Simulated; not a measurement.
# LiH (Fm-3m): a band-gap study from PBE to G0W0 at the band limit, part 3 of 3

Wanted: the gap of LiH (Fm-3m) by functionals, hybrids and G0W0, carried to the basis limit, with what remains uncertain.

Density functionals, hybrids, G0W0, plane waves, PAW. Known limits of the many-body steps: not at the basis limit; coarse k mesh.

So far. Step 13 (G0W0@HSE06, 6×6×6 mesh, 50 empty bands, screening to …): Against the run with 6×6×6 mesh, 50 empty bands, screening to 120 eV on PBE, the gap moves by +0.62 eV, while the start moved by +0.98 eV. Step 14 (G0W0@PBE, 6×6×6 mesh, 50 empty bands, screening to 120 …): Against the run with 6×6×6 mesh, 50 empty bands, screening to 120 eV, the gap moves by +0.019 eV.

The database entry behind the starting cell differs from later determinations by our own check (the deuteride, about 0.2 % short), so it need not match the best structure at ambient conditions.

In doubt: masses and optical values from hybrid runs of this build are listed as unsure (steps 13, 16), which bears on the screening that GW takes from such a start.

**15. G0W0@PBE, 6×6×6 mesh, 50 empty bands, screening to 120 eV, hard PAW files**

Level of this step: G0W0 on PBE, plane waves, PAW.

Other atomic data (hard PAW) test the pseudisation: the cutoff goes from 420 to 800 eV, with the same valence electrons.

Input file input.yaml:

```yaml
crystal:
  lattice:
    - [0.0, 2.03675, 2.03675]
    - [2.03675, 0.0, 2.03675]
    - [2.03675, 2.03675, 0.0]
  atoms:
    - { symbol: Li, position: [0.0, 0.0, 0.0] }
    - { symbol: H, position: [0.5, 0.5, 0.5] }
kpoints:
  mp_grid: { grid: [6, 6, 6] }
hamiltonian:
  xc: pbe
  pseudopotentials: { kind: paw, source: dft }
scf:
  occupations: { method: fixed }
gw:
  n_empty_bands: 50
  ecut_chi: 120
  qp_bands: [v2, c2]
  qp_kpoints: band_edges
  screening: { model: contour_deformation }
```

On the command line:

```bash
> dft run input.yaml --threads 3 --pin off --max-ram 92160MiB --backend cuda --events-out ev --progress --plain --runs-dir out --devices 1 --max-vram 13GiB  # rebuilt from the run's record
```

Numbers of over 12 decimals in the logs are rounded to 6 here.

The log of the run:

```text
GPUs: using 1 of 1 available (devices: 1).
[...]
GPU FFT provider: cuFFT
GPU libraries: cuBLAS 13.8.2, cuFFT 12.4.0, cuSOLVER 12.3.4
Crystal: 2 atoms, lattice volume = 16.898 Å³
Basis set: ecut = 800 eV, 893 PW (Γ)
Bands: 6, of which v1, the nominal top of the filled ones, is band 2 counted from 1 (1 counted from 0)
Symmetry: 48 space group operations
[...]
k-points: 16 of 216
[...]
12     3      3.3795    -3.6282    -3.4928    -7.6115  0.7986     3.8735     3.8700  root
    12     4     10.9430    -2.6135    -4.8674    -8.1678  0.7492    11.6369    11.6299  root
    15     1    -43.9021   -44.6712     8.9512   -28.9411  0.7444   -51.6937   -50.6810  root ?
    15     2      0.2077   -14.5564     2.0925   -11.1766  0.7562    -1.1124    -1.0797  root
    15     3      4.3661    -3.3636    -3.7318    -7.6259  0.7946     4.9010     4.8965  root
    15     4      7.2866    -2.7971    -4.3196    -7.6985  0.7729     7.8761     7.8684  root
[key lines of the parts left out:]
SCF converged after 5 iterations
Free energy (F): -221.392870 eV
Fermi energy:    0.363003 eV
```

The job ended after 10 s (1 × NVIDIA H100 80GB HBM3 (shared by 6 runs) with 3 threads of AMD EPYC 7R13 (Zen 3), shared host; peak memory 0.99 GiB).

This step gave:

```
bands summed                                 : 52
RPA ε∞ on this mesh (eigenvalues)            : 4.190, 4.190, 4.190
plane waves in the screening matrix          : 59
G0W0 gap on the mesh                         : 4.796 eV
k of the valence top                         : 0, -0.5, -0.5
k of the conduction bottom                   : 0, -0.5, -0.5
starting gap on the mesh                     : 3.016 eV
least direct G0W0 gap on the computed points : 4.796 eV
```

Against the run with 6×6×6 mesh, 50 empty bands, screening to 120 eV, the gap moves by −0.006 eV.

**16. G0W0@PBE0, 6×6×6 mesh, 50 empty bands, screening to 120 eV**

This step: G0W0 on PBE0, plane waves, PAW.

Changes to input.yaml since step 15:

```diff
@@ -11,4 +11,3 @@
 hamiltonian:
-  xc: pbe
-  pseudopotentials: { kind: paw, source: dft }
+  xc: pbe0
 scf:
```

The log of the run:

```text
GPUs: using 1 of 1 available (devices: 1).
[...]
GPU FFT provider: cuFFT
GPU libraries: cuBLAS 13.8.2, cuFFT 12.4.0, cuSOLVER 12.3.4
Crystal: 2 atoms, lattice volume = 16.898 Å³
Basis set: ecut = 420 eV, 331 PW (Γ)
Bands: 6, of which v1, the nominal top of the filled ones, is band 2 counted from 1 (1 counted from 0)
Symmetry: 48 space group operations
[...]
k-points: 16 of 216
[...]
12     3      4.1315    -3.5286    -3.1982    -6.9544  0.8386     4.3596     4.3592  root
    12     4     12.1280    -2.5882    -4.2397    -7.0739  0.7958    12.3751    12.3740  root
    15     1    -47.8979   -44.8008     6.9960   -33.1880  0.7950   -53.3438   -52.5147  root ?
    15     2     -0.7326   -14.6194     1.6669   -12.2134  0.8049    -1.4774    -1.4717  root
    15     3      5.1890    -3.2824    -3.3873    -6.8975  0.8351     5.4173     5.4168  root
    15     4      8.2729    -2.7459    -3.8456    -6.8022  0.8198     8.4842     8.4836  root
[key lines of the parts left out:]
Free energy (F): -221.574172 eV
Fermi energy:    -0.565155 eV
```

It took 18 s on 1 × NVIDIA H100 80GB HBM3 (shared by 6 runs) with 3 threads; peak memory 1.1 GiB; 22 s of CPU time.

This step gave:

* bands summed: 52
* RPA ε∞ on this mesh (eigenvalues): 3.148, 3.148, 3.148
* plane waves in the screening matrix: 59
* G0W0 gap on the mesh: 5.671 eV
* k of the valence top: 0, -0.5, -0.5
* k of the conduction bottom: 0, -0.5, -0.5
* starting gap on the mesh: 4.697 eV
* least direct G0W0 gap on the computed points: 5.671 eV

Against the run with 6×6×6 mesh, 50 empty bands, screening to 120 eV on HSE06, the gap moves by +0.25 eV, while the start moved by +0.70 eV.

**17. The ladder**

Times are wall times on 1 × NVIDIA H100 80GB HBM3 (shared by 6 runs) with 3 threads of AMD EPYC 7R13 (Zen 3), shared host, good to a factor of about two. G0W0 rows are gaps on the mesh, lowered by the amount that the mesh misses the start's edges, a rough step that assumes the same correction there.

| level | gap (eV) | least direct gap (eV) | time |
| --- | --- | --- | --- |
| PBE | 3.02 | 3.02 | 5.9 s |
| LDA | 2.66 | 2.66 | 4 s |
| r2SCAN | 3.66 | 3.66 | 5 s |
| HSE06 | 4.00 | 4.00 | 14 s |
| PBE0 | 4.70 | 4.70 | 7.7 s |
| DDH-PBE0 | 4.58 | 4.58 | 13 s |
| G0W0@PBE (17 empty bands) | 4.62 | - | 7.8 s |
| G0W0@PBE (50 empty bands) | 4.80 | - | 9.1 s |
| G0W0@PBE (108 empty bands) | 4.89 | - | 15 s |
| G0W0@PBE (50 empty bands, 4×4×4) | 4.65 | - | 5.4 s |
| G0W0@HSE06 (50 empty bands) | 5.42 | - | 18 s |
| G0W0@PBE (50 empty bands, plasmon pole) | 4.82 | - | 7 s |
| G0W0@PBE (50 empty bands, hard PAW) | 4.80 | - | 10 s |
| G0W0@PBE0 (50 empty bands) | 5.67 | - | 18 s |

**18. Adding up the best estimate**

| term | eV | running total (eV) |
| --- | --- | --- |
| G0W0 on the mesh, top rung | 4.885 | 4.885 |
| to the limit, by a line in one over the bands through the two top rungs | +0.075 | 4.960 |

Changes that are not added in, each against a run with equal bands and cutoff:

| change | eV |
| --- | --- |
| the coarser 4×4×4 mesh (change of the correction alone) | −0.15 |
| start HSE06 | +0.62 |
| plasmon pole in place of full frequency | +0.02 |
| hard PAW files | −0.01 |
| start PBE0 | +0.87 |

**19. Summary of results**

```json
{"PBE gap": "3.02 eV, direct", "HSE06": "4.00 eV", "PBE0": "4.70 eV", "DDH-PBE0": "4.58 eV", "G0W0, top rung on the mesh": "4.89 eV", "best estimate, G0W0@PBE": "4.96 eV", "GW settings of the top rung": "6×6×6 mesh, 108 empty bands, screening to 200 eV", "known limits": "one-shot GW, static lattice"}
```

**Reading.** The best estimate for G0W0@PBE is 4.96 eV, direct on the mesh, against 3.02 eV at the start. The pair of rungs below gives a limit −0.06 eV away. Of the changes left open the largest, +0.87 eV, comes from starting at PBE0. Among the functionals PBE0 comes nearest: −0.26 eV from the estimate. The RPA ε∞ on the GW mesh averages 4.2 against 4.3 from perturbation theory, which takes a denser mesh of its own and holds the xc response as well. All runs took 2.5 min, 61 % of it in G0W0.

[Paths, hosts, dates, memory and timing lines, banners, echoed tables and standing remarks are left out of the program output.]

[Logs are printed without paths, hosts, clocks, repeated set-up lines and the standing remarks that a program may print on its own settings, such as how far it seeks lower states.]

[Runs of the session that timed out or met a known fault of the program may be left out.]

[Cells called generated may have been cut or substituted from an entry of the Crystallography Open Database or the Materials Project.]

[Hosts, paths, dates, database ids (printed as entryN), source tags and the programs' standing remarks are cut or masked in the printed files.]
